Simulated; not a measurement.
# H_i (antibonding, by B) in B (R-3m), charge 0

How does the lattice of B (R-3m) respond to H_i (antibonding, by B) at charge 0, and which states lie at the filling edge? The model is a cell of 96 host atoms with 1 H put in.

Program: an electronic-structure code. Level of theory: plane-wave PAW DFT, PBEsol; relaxation and single points of a defect supercell. Results are calculated unless marked as measured.

**1. Set-up**

The cell holds 97 atoms: 96 B and 1 H. Cell: a = 10.057 Å, b = 10.057 Å, c = 10.057 Å, α = 58.0°, β = 58.0°, γ = 58.0°. It derives from B (space group R-3m). Nearest the centre at fractional (0.809, 0.544, 0.249): H97 at 0.00 Å, B81 at 1.16 Å, B54 at 1.49 Å, B80 at 1.59 Å, B60 at 1.63 Å, B58 at 1.96 Å, B52 at 2.01 Å, B26 at 2.27 Å.

The host's dielectric constants go in as inputs: (10.40, 10.40, 7.74) for the electrons alone, (10.58, 10.58, 7.78) with the ions, from a response run on this crystal (DFPT, PBEsol) at that run's own cell.

The cell's shortest repeat is 9.8 Å.

The total moment is held at 1 μB.

**2. Relaxation, PBEsol**

Each atom starts 0.05 Å or so off its site in a random direction. Forces are taken at one point at (¼, ¼, ¼). The electron count is odd, so at least one spin is unpaired; this run locks the moment at 1 μB.

File q0_M1.relax/input.yaml:

```yaml
crystal:
  lattice:
    - [4.87628785, 2.8153261, 8.33286617]
    - [-4.87628785, 2.8153261, 8.33286617]
    - [0.0, -5.63065221, 8.33286617]
  atoms:
    - { symbol: B, position: [0.00530857, 0.32691151, 0.00530857] }
    - { symbol: B, position: [0.00530857, 0.00530857, 0.32691151] }
[... 3 atom lines left out ...]
    - { symbol: B, position: [0.49469143, 0.49469143, 0.17308849] }
    - { symbol: B, position: [0.11079417, 0.31490406, 0.11079417] }
    - { symbol: B, position: [0.11079417, 0.11079417, 0.31490406] }
[... 1 atom line left out ...]
    - { symbol: B, position: [0.18509594, 0.38920583, 0.38920583] }
[... 2 atom lines left out ...]
    - { symbol: B, position: [0.00530857, 0.32691151, 0.50530857] }
[... 2 atom lines left out ...]
    - { symbol: B, position: [0.17308849, 0.49469143, 0.99469143] }
[... 1 atom line left out ...]
    - { symbol: B, position: [0.49469143, 0.49469143, 0.67308849] }
[... 3 atom lines left out ...]
    - { symbol: B, position: [0.18509594, 0.38920583, 0.88920583] }
[... 2 atom lines left out ...]
    - { symbol: B, position: [0.00530857, 0.82691151, 0.00530857] }
    - { symbol: B, position: [0.00530857, 0.50530857, 0.32691151] }
[... 2 atom lines left out ...]
    - { symbol: B, position: [0.49469143, 0.67308849, 0.49469143] }
    - { symbol: B, position: [0.49469143, 0.99469143, 0.17308849] }
[... 1 atom line left out ...]
    - { symbol: B, position: [0.11079417, 0.61079417, 0.31490406] }
[... 2 atom lines left out ...]
    - { symbol: B, position: [0.38920583, 0.68509594, 0.38920583] }
    - { symbol: B, position: [0.38920583, 0.88920583, 0.18509594] }
[... 1 atom line left out ...]
    - { symbol: B, position: [0.00530857, 0.50530857, 0.82691151] }
[... 5 atom lines left out ...]
    - { symbol: B, position: [0.11079417, 0.61079417, 0.81490406] }
[... 6 atom lines left out ...]
    - { symbol: B, position: [0.82691151, 0.00530857, 0.00530857] }
    - { symbol: B, position: [0.67308849, 0.49469143, 0.49469143] }
    - { symbol: B, position: [0.99469143, 0.17308849, 0.49469143] }
    - { symbol: B, position: [0.99469143, 0.49469143, 0.17308849] }
[... 3 atom lines left out ...]
    - { symbol: B, position: [0.68509594, 0.38920583, 0.38920583] }
    - { symbol: B, position: [0.88920583, 0.18509594, 0.38920583] }
    - { symbol: B, position: [0.88920583, 0.38920583, 0.18509594] }
    - { symbol: B, position: [0.50530857, 0.32691151, 0.50530857] }
[... 2 atom lines left out ...]
    - { symbol: B, position: [0.67308849, 0.49469143, 0.99469143] }
[... 2 atom lines left out ...]
    - { symbol: B, position: [0.61079417, 0.31490406, 0.61079417] }
[... 1 atom line left out ...]
    - { symbol: B, position: [0.81490406, 0.11079417, 0.61079417] }
[... 3 atom lines left out ...]
    - { symbol: B, position: [0.50530857, 0.82691151, 0.00530857] }
    - { symbol: B, position: [0.50530857, 0.50530857, 0.32691151] }
    - { symbol: B, position: [0.82691151, 0.50530857, 0.00530857] }
[... 3 atom lines left out ...]
    - { symbol: B, position: [0.61079417, 0.81490406, 0.11079417] }
    - { symbol: B, position: [0.61079417, 0.61079417, 0.31490406] }
    - { symbol: B, position: [0.81490406, 0.61079417, 0.11079417] }
    - { symbol: B, position: [0.68509594, 0.88920583, 0.38920583] }
    - { symbol: B, position: [0.88920583, 0.68509594, 0.38920583] }
    - { symbol: B, position: [0.88920583, 0.88920583, 0.18509594] }
    - { symbol: B, position: [0.50530857, 0.82691151, 0.50530857] }
[... 1 atom line left out ...]
    - { symbol: B, position: [0.82691151, 0.50530857, 0.50530857] }
    - { symbol: B, position: [0.67308849, 0.99469143, 0.99469143] }
    - { symbol: B, position: [0.99469143, 0.67308849, 0.99469143] }
[... 4 atom lines left out ...]
    - { symbol: B, position: [0.68509594, 0.88920583, 0.88920583] }
    - { symbol: B, position: [0.88920583, 0.68509594, 0.88920583] }
[... 1 atom line left out ...]
    - { symbol: H, position: [0.809338, 0.54359, 0.249125] }
  host:
    repeats: [2, 2, 2]
    atoms:
      - { symbol: B, position: [0.01061714, 0.65382302, 0.01061714] }
      - { symbol: B, position: [0.01061714, 0.01061714, 0.65382302] }
      # ... 10 more atoms of the perfect host
basis:
  ecutwfc: 420
  xc_grid: 2
hamiltonian:
  xc: pbesol
  pseudopotentials: { kind: paw, paw: { folder: soft_1 }, xc_functional: pbe }
kpoints:
  mp_grid: { grid: [1, 1, 1], shift: [0.25, 0.25, 0.25] }
magnetization:
  spin_polarized: true
  initial_magnetization: 1
  spin_locking: { lock_magnetization: hard }
scf:
  occupations: { method: fixed }
  max_iter: 60
output:
  forces: true
  charged_corrections:
    epsilon: [10.4, 10.4, 7.74]
    static_epsilon: [10.58, 10.58, 7.78]
    defect_position: [0.809338, 0.54359, 0.249125]
relax:
  f_tol: 0.02
  max_steps: 80
  random_displacement: { amplitude: 0.05, seed: 1722 }
checkpoint:
  write: "../q0_M1.relax.run"
  compress: false
  write_wavefunctions: true
  write_every: 100000
```

On the command line:

```
$ dft run input.yaml --threads 4 --pin off --max-ram 7536MiB --backend cpu --events-out ev --progress --plain --runs-dir out
```

Numbers of over 12 decimals in the logs are rounded to 6 here.

What it wrote:

```text
[... repeated set-up lines and file paths are left out, and long positions are rounded to six places ...]
Engine: dft, aarch64-unknown-linux-gnu
Pseudopotentials: kind: paw
Pseudopotential: B, paw, valence charge 3, recommended cutoff 420 eV (normal), soft_1/B.paw
Pseudopotential: H, paw, valence charge 1, recommended cutoff 420 eV (normal), soft_1/H.paw
Functional definition: PBEsol
  exchange = pbesol_x
  correlation = pbesol_c
Crystal: 97 atoms, lattice volume = 686.379 Å³
Basis set: ecut = 420 eV, 13449 PW (Γ), exchange–correlation on 144×144×144 points (8 copies of the dense FFT grid, shifted against one another)
Bands: 242, of which v1, the nominal top of the filled ones, is band 145 counted from 1 (144 counted from 0)
Symmetry: 1 space group operations
k-points: 1
Non-local potential: B, projectors of the file, l = 0: 2, l = 1: 2, l = 2: 1
Non-local potential: H, projectors of the file, l = 0: 2, l = 1: 1
PAW form: soft (Blöchl's): semilocal exchange-correlation on the pseudo side does not see the compensation charge
PAW frozen core: B, regenerated for the run's functional, and the local potential with it (the file was generated under x = pbe(κ = 0.804, μ = 0.219515), c = pbe(β = 0.066725))
PAW one-centre angular grid: B, 110 points (default); XC on 64 Gauss nodes
PAW one-centre angular grid: H, 110 points (default); XC on 64 Gauss nodes
Initial density: superposition of atomic densities (chi_scale 0.1, normalization cell)
Starting moments: Σ|m| = 1 μB on 97 of 97 sites
Initial wavefunctions: pseudopotential atomic-orbital guess
Functional: x = pbesol(κ = 0.804, μ = 0.123457), c = pbesol(β = 0.046)
SCF iter   1: F=—  HF=-14699.518858 eV  |F-HF|=—  |Δ(HF+E_count)|=         —  Δρ=4.78e-2 (↑4.76e-2 ↓4.78e-2)  dr2=9.47e1  dr2_m=1.94e-2  M=1.000 μB ∫|m|=1.000 μB  β_m=0.30  ethr=3.10e-3  ⟨swp⟩=5.0  Hψ=1988  notcnv=0  defer=186
preconditioner: auto → Resta (q_TF=auto, 2.362 Å⁻¹)  ε∞=4.4  [insulator: Δε(μ)=0.156 eV  Ē_g=12.998 eV  n_scr=168 (ndim 8)  ℏωp=24.1 eV  f_vac=0.000  ε∞_Penn≈4.4]
spin=Collinear: Resta preconditioning applied to the charge; magnetization (m = ρ↑ − ρ↓) channel mixes plain (no charge-response kernel on spin).
SCF iter   2: F=—  HF=-14681.863084 eV  |F-HF|=—  |Δ(HF+E_count)|=    1.77e1  Δρ=3.37e-2 (↑3.36e-2 ↓3.37e-2)  dr2=4.57e1  dr2_m=1.10e-2  M=1.000 μB ∫|m|=1.006 μB  β_m=0.64  ethr=3.10e-3  ⟨swp⟩=2.0  Hψ=707  notcnv=0  defer=183
SCF iter   3: F=—  HF=-14665.185475 eV  |F-HF|=—  |Δ(HF+E_count)|=    1.67e1  Δρ=3.90e-3 (↑3.90e-3 ↓3.88e-3)  dr2=5.87e-1  dr2_m=4.64e-4  M=1.000 μB ∫|m|=1.060 μB  β_m=0.79  ethr=3.10e-3  ⟨swp⟩=3.0  Hψ=614  notcnv=0  defer=187
SCF iter   4: F=—  HF=-14665.062312 eV  |F-HF|=—  |Δ(HF+E_count)|=   1.23e-1  Δρ=8.96e-4 (↑8.96e-4 ↓8.96e-4)  dr2=3.75e-2  dr2_m=6.56e-5  M=1.000 μB ∫|m|=1.073 μB  β_m=0.90  ethr=2.03e-4  ⟨swp⟩=2.0  Hψ=719  notcnv=0  defer=187
SCF iter   5: F=—  HF=-14665.071058 eV  |F-HF|=—  |Δ(HF+E_count)|=   8.75e-3  Δρ=3.07e-4 (↑3.07e-4 ↓2.87e-4)  dr2=7.27e-3  dr2_m=1.42e-5  M=1.000 μB ∫|m|=1.077 μB  β_m=0.89  ethr=1.30e-5  ⟨swp⟩=2.5  Hψ=570  notcnv=0  defer=191
SCF iter   6: F=—  HF=-14665.071837 eV  |F-HF|=—  |Δ(HF+E_count)|=   7.79e-4  Δρ=1.22e-4 (↑1.22e-4 ↓1.17e-4)  dr2=1.03e-3  dr2_m=7.62e-7  M=1.000 μB ∫|m|=1.077 μB  β_m=0.91  ethr=2.52e-6  ⟨swp⟩=2.0  Hψ=541  notcnv=0  defer=187
SCF iter   7: F=—  HF=-14665.072053 eV  |F-HF|=—  |Δ(HF+E_count)|=   2.16e-4  Δρ=3.38e-5 (↑3.33e-5 ↓3.38e-5)  dr2=6.72e-5  dr2_m=4.84e-8  M=1.000 μB ∫|m|=1.077 μB  β_m=0.91  ethr=3.58e-7  ⟨swp⟩=2.0  Hψ=588  notcnv=0  defer=190
SCF iter   8: F=-14665.072076 eV  HF=-14665.072077 eV  |F-HF|=1.53e-6  |Δ(HF+E_count)|=   2.36e-5  Δρ=9.88e-6 (↑9.88e-6 ↓9.58e-6)  dr2=6.20e-6  dr2_m=1.80e-8  M=1.000 μB ∫|m|=1.077 μB  ethr=3.46e-9  ⟨swp⟩=4.0  Hψ=1240  notcnv=0
SCF 1 converged in 8 iterations: F = -14665.072076 eV  dr2 = 6.20e-6
  greatest PAW one-centre occupation: 0.562 electrons in one spin orbital (limit 2), on the B atom at site 27 (counted from 0), in its partial waves of l = 0
relax step   1: F+E_penalty+E_count = -14665.07207556 eV  Δ(F+E_penalty+E_count) = +0.000e0 eV  max|allowed force component| = 2.535e0 eV/Å  Δτ_max = 0.0000 Å  (8 SCF iters, dr2 threshold 1.00e-5 eV, accepted)
[... the SCF cycles and remarks between the steps are left out from here to the last step ...]
relax step   2: F+E_penalty+E_count = -14667.29459011 eV  Δ(F+E_penalty+E_count) = -2.223e0 eV  max|allowed force component| = 1.292e0 eV/Å  Δτ_max = 0.1025 Å  (6 SCF iters, dr2 threshold 1.00e-4 eV, accepted)
relax step   3: F+E_penalty+E_count = -14668.35603940 eV  Δ(F+E_penalty+E_count) = -1.061e0 eV  max|allowed force component| = 6.884e-1 eV/Å  Δτ_max = 0.1954 Å  (6 SCF iters, dr2 threshold 1.00e-4 eV, accepted)
relax step   4: F+E_penalty+E_count = -14668.52272029 eV  Δ(F+E_penalty+E_count) = -1.667e-1 eV  max|allowed force component| = 6.746e-1 eV/Å  Δτ_max = 0.2000 Å  (5 SCF iters, dr2 threshold 1.00e-4 eV, accepted)
relax step   5: F+E_penalty+E_count = -14668.67103391 eV  Δ(F+E_penalty+E_count) = -1.483e-1 eV  max|allowed force component| = 2.848e-1 eV/Å  Δτ_max = 0.1966 Å  (6 SCF iters, dr2 threshold 1.00e-4 eV, accepted)
relax step   6: F+E_penalty+E_count = -14668.74680970 eV  Δ(F+E_penalty+E_count) = -7.578e-2 eV  max|allowed force component| = 2.449e-1 eV/Å  Δτ_max = 0.2000 Å  (6 SCF iters, dr2 threshold 1.45e-5 eV, accepted)
relax step   7: F+E_penalty+E_count = -14668.79183385 eV  Δ(F+E_penalty+E_count) = -4.502e-2 eV  max|allowed force component| = 1.454e-1 eV/Å  Δτ_max = 0.2000 Å  (6 SCF iters, dr2 threshold 1.07e-5 eV, accepted)
relax step   8: F+E_penalty+E_count = -14668.82049570 eV  Δ(F+E_penalty+E_count) = -2.866e-2 eV  max|allowed force component| = 1.621e-1 eV/Å  Δτ_max = 0.2000 Å  (6 SCF iters, dr2 threshold 7.44e-6 eV, accepted)
relax step   9: F+E_penalty+E_count = -14668.81351888 eV  Δ(F+E_penalty+E_count) = +6.977e-3 eV  max|allowed force component| = 2.011e-1 eV/Å  Δτ_max = 0.2000 Å  (6 SCF iters, dr2 threshold 9.26e-6 eV, rejected (line search))
relax step  10: F+E_penalty+E_count = -14668.83185450 eV  Δ(F+E_penalty+E_count) = -1.136e-2 eV  max|allowed force component| = 7.181e-2 eV/Å  Δτ_max = 0.1000 Å  (8 SCF iters, accepted)
relax step  11: F+E_penalty+E_count = -14668.83314405 eV  Δ(F+E_penalty+E_count) = -1.290e-3 eV  max|allowed force component| = 1.336e-1 eV/Å  Δτ_max = 0.0988 Å  (7 SCF iters, dr2 threshold 1.01e-6 eV, accepted)
relax step  12: F+E_penalty+E_count = -14668.83483930 eV  Δ(F+E_penalty+E_count) = -1.695e-3 eV  max|allowed force component| = 5.913e-2 eV/Å  Δτ_max = 0.0348 Å  (6 SCF iters, dr2 threshold 3.50e-6 eV, accepted)
relax step  13: F+E_penalty+E_count = -14668.83653607 eV  Δ(F+E_penalty+E_count) = -1.697e-3 eV  max|allowed force component| = 1.796e-2 eV/Å  Δτ_max = 0.0110 Å  (5 SCF iters, dr2 threshold 6.85e-7 eV, accepted)
iter 1 solved again at ethr=1.49e-11 eV; its pass at ethr=3.10e-3 eV (dr2=4.32e-8 eV) is discarded
SCF iter   1: F=—  HF=-14668.836536 eV  |F-HF|=—  |Δ(HF+E_count)|=         —  Δρ=1.34e-6 (↑1.34e-6 ↓1.28e-6)  dr2=4.32e-8  dr2_m=5.26e-10  M=1.000 μB ∫|m|=1.089 μB  β_m=0.30  ethr=1.49e-11  ⟨swp⟩=1.0  Hψ=1108  notcnv=0  defer=180
iter 2 did not close the SCF: its close was put off for a magnetic moment that had not settled (scf_convergence_deferred on its scf_iter line)
SCF iter   2: F=-14668.836536 eV  HF=-14668.836536 eV  |F-HF|=1.97e-9  |Δ(HF+E_count)|=   1.74e-9  Δρ=1.01e-6 (↑1.01e-6 ↓9.65e-7)  dr2=2.11e-8  dr2_m=3.04e-10  M=1.000 μB ∫|m|=1.089 μB  β_m=0.65  ethr=1.49e-11  ⟨swp⟩=2.0  Hψ=765  notcnv=0
SCF iter   3: F=-14668.836536 eV  HF=-14668.836536 eV  |F-HF|=1.47e-10  |Δ(HF+E_count)|=   5.28e-9  Δρ=1.95e-7 (↑1.95e-7 ↓1.93e-7)  dr2=1.21e-9  dr2_m=1.14e-11  M=1.000 μB ∫|m|=1.089 μB  ethr=7.29e-12  ⟨swp⟩=1.0  Hψ=964  notcnv=0
SCF 14 converged in 3 iterations: F = -14668.836536 eV  dr2 = 1.21e-9
relax step  14: F+E_penalty+E_count = -14668.83653609 eV  Δ(F+E_penalty+E_count) = -1.207e-8 eV  max|allowed force component| = 1.795e-2 eV/Å  Δτ_max = 0.0000 Å  (3 SCF iters, accepted)
NSCF: frozen V_eff on 1 k-points
the band table was solved once a step of the walk had ended and its energy, with any forces and stress, was formed, with the checks that follow a solve (2514 applications of the Hamiltonian). They found nothing against the state; [...]
SCF converged after 3 iterations
Magnetization: 1.0000 μB (145.0000 up, 144.0000 down)
Absolute magnetization: 1.0908 μB (∫|ρ↑−ρ↓|, with the PAW one-centre terms)
Spin contamination: 0.0021 ħ² per cell (⟨S²⟩ above its minimum at these occupations)
Per-site moments (μB) at R_I (Å): [(-0.000118181, 0.689623), (0.00144306, 0.687762), (0.00295261, 0.684326), [... 94 left out ...]
Free energy (F): -14668.836536 eV
Harris-Foulkes:  -14668.836536 eV  (|F-HF|=1.47e-10)
Internal energy: -14668.836536 eV  (E = F + TS)
E sigma→0 (E₀):  -14668.836536 eV
Fermi energy:    9.487402 (↑ 9.487402, ↓ 9.147206) eV
--- Per-component energies (eV) ---
  E_band       = 769.791816
  E_kinetic    = 4859.832500
  E_local      = -2588.036762  (includes V_loc(G=0)·N_el)
  E_nonlocal   = 753.936456
  E_hartree    = 871.572779
  E_xc         = -3169.327049
  E_vxc        = -3746.275521  (∫ρ·V_xc dr)
  E_paw        = -7205.791055  (= ΣΔE_a)
  E_vpaw       = -252.809971  (= ΣTr[D̂ρ^β])
  E_aug_tail   = -0.000238  (compensation charges beyond the density's cutoff)
  E_ewald      = -8192.435415
  E_core_change = 1.412247  (= ΣΔE_core)
  E_smearing   = -0.000000  (= −TS)
  E_closure    = 0.000000  (closes the sum)
  Σ components = -14668.836536   (vs F -14668.836536, Δ=0.00e0)
--- Forces (eV/Å), atoms counted from 1 ---
  atom   1  B     -0.00656864     0.00439981     0.01447365
  atom   2  B     -0.00127031    -0.00017392     0.00097958
  [... 23 atoms left out ...]
  atom  26  B      0.00219633    -0.00391122     0.01058902
  [... 25 atoms left out ...]
  atom  52  B      0.00097973     0.00172418    -0.00817449
  [... 1 atom left out ...]
  atom  54  B     -0.00113618     0.00552250    -0.01341027
  [... 3 atoms left out ...]
  atom  58  B      0.00023482     0.00444472     0.00033045
  [... 1 atom left out ...]
  atom  60  B     -0.00392056     0.00013643    -0.00179024
  [... 19 atoms left out ...]
  atom  80  B     -0.00149130     0.00118760     0.00021571
  atom  81  B      0.01466807     0.01394483    -0.01795110
  [... 5 atoms left out ...]
  atom  87  B      0.00178681     0.00257674     0.00271383
  [... 1 atom left out ...]
  atom  89  B      0.00243846     0.00506835    -0.00828243
  [... 7 atoms left out ...]
  atom  97  H     -0.01148452    -0.01032859     0.01529534
  max |Σ_I F_I| component: 5.93e-6 eV/Å
--- Band table (eV) ---
  k-point 0 ↑: bands = ["-7.0519", "-6.6525", "-6.2076", "-6.1877", [... 234 left out ...] "18.8958", "18.9233", "18.9279", "18.9488"]
  k-point 0 ↓: bands = ["-7.0364", "-6.6382", "-6.1868", "-6.1789", [... 234 left out ...] "18.9117", "18.9402", "18.9408", "18.9672"]
--- Relaxed structure (14 steps of the walk, 13 accepted, 0 SCFs on fresh bases) ---
  F+E_penalty+E_count = -14668.83653609 eV   max|allowed force component| = 1.795e-2 eV/Å
  atoms:
    - { symbol: B, position: [0.005489, 0.325582, 0.007157] }
    - { symbol: B, position: [0.005349, 0.004310, 0.327359] }
    [... 23 atoms left out ...]
    - { symbol: B, position: [0.011024, 0.501707, 0.326606] }
    [... 25 atoms left out ...]
    - { symbol: B, position: [0.672917, 0.495947, 0.491416] }
    [... 1 atom left out ...]
    - { symbol: B, position: [1.008180, 0.484473, 0.172858] }
    [... 3 atoms left out ...]
    - { symbol: B, position: [0.684124, 0.392481, 0.385872] }
    [... 1 atom left out ...]
    - { symbol: B, position: [0.892652, 0.388770, 0.186519] }
    [... 19 atoms left out ...]
    - { symbol: B, position: [0.599534, 0.614480, 0.316523] }
    - { symbol: B, position: [0.827430, 0.609870, 0.112013] }
    [... 5 atoms left out ...]
    - { symbol: B, position: [0.827291, 0.505657, 0.503080] }
    [... 1 atom left out ...]
    - { symbol: B, position: [1.008056, 0.670822, 0.986664] }
    [... 7 atoms left out ...]
    - { symbol: H, position: [0.801666, 0.691376, 0.192478] }
```

Wall time 4.1 min (4 threads of Arm Neoverse V1, shared host); peak memory 2 GiB.

The steps of the relaxation:

```tsv
step	energy less that of the first step (eV)	largest force component (eV/Å)
1	0.0000	2.5350
2	-2.2225	1.2918
3	-3.2840	0.6884
4	-3.4506	0.6746
5	-3.5990	0.2848
6	-3.6747	0.2449
7	-3.7198	0.1454
8	-3.7484	0.1621
9	-3.7414	0.2011
10	-3.7598	0.0718
11	-3.7611	0.1336
12	-3.7628	0.0591
13	-3.7645	0.0180
14	-3.7645	0.0180
```

Relaxation step 9 was tried and not accepted.

The atoms that moved most (Å, from the sites as typed, ahead of the random displacement, the mean shift of all atoms taken out):

```tsv
atom	dx	dy	dz	length
H97	-0.761	0.711	0.693	1.251
B81	0.063	0.023	0.105	0.124
B54	0.113	0.008	0.023	0.115
B89	0.073	0.074	0.023	0.107
B79	-0.057	-0.068	-0.052	0.102
B80	-0.076	-0.033	-0.052	0.097
B35	-0.027	-0.067	-0.029	0.078
B16	0.063	0.025	-0.018	0.070
```

The largest force component ends at 0.0180 eV/Å, within the tolerance of 0.02 eV/Å. The energy fell by 3.76 eV, counted from the randomly displaced start.

Neighbours of H97 at the end:

```tsv
atom	distance (Å)
B81	1.284
B89	2.020
B54	2.026
B79	2.056
B80	2.060
B25	2.428
B26	2.433
B84	2.512
B83	2.515
```

(Continued in part 2 of 2.)

[Logs are printed without paths, hosts, clocks, repeated set-up lines and the standing remarks that a program may print on its own settings, such as how far it seeks lower states.]

[Hosts, paths, dates, database ids (printed as entryN), source tags and the programs' standing remarks are cut or masked in the printed files.]

[A defect's name tells the site on which it was built; relaxed atoms can leave that site.]

[For some hosts the program warned that the k-mesh of the response run may be too coarse for force constants and the static dielectric constant; such warnings are not shown here.]
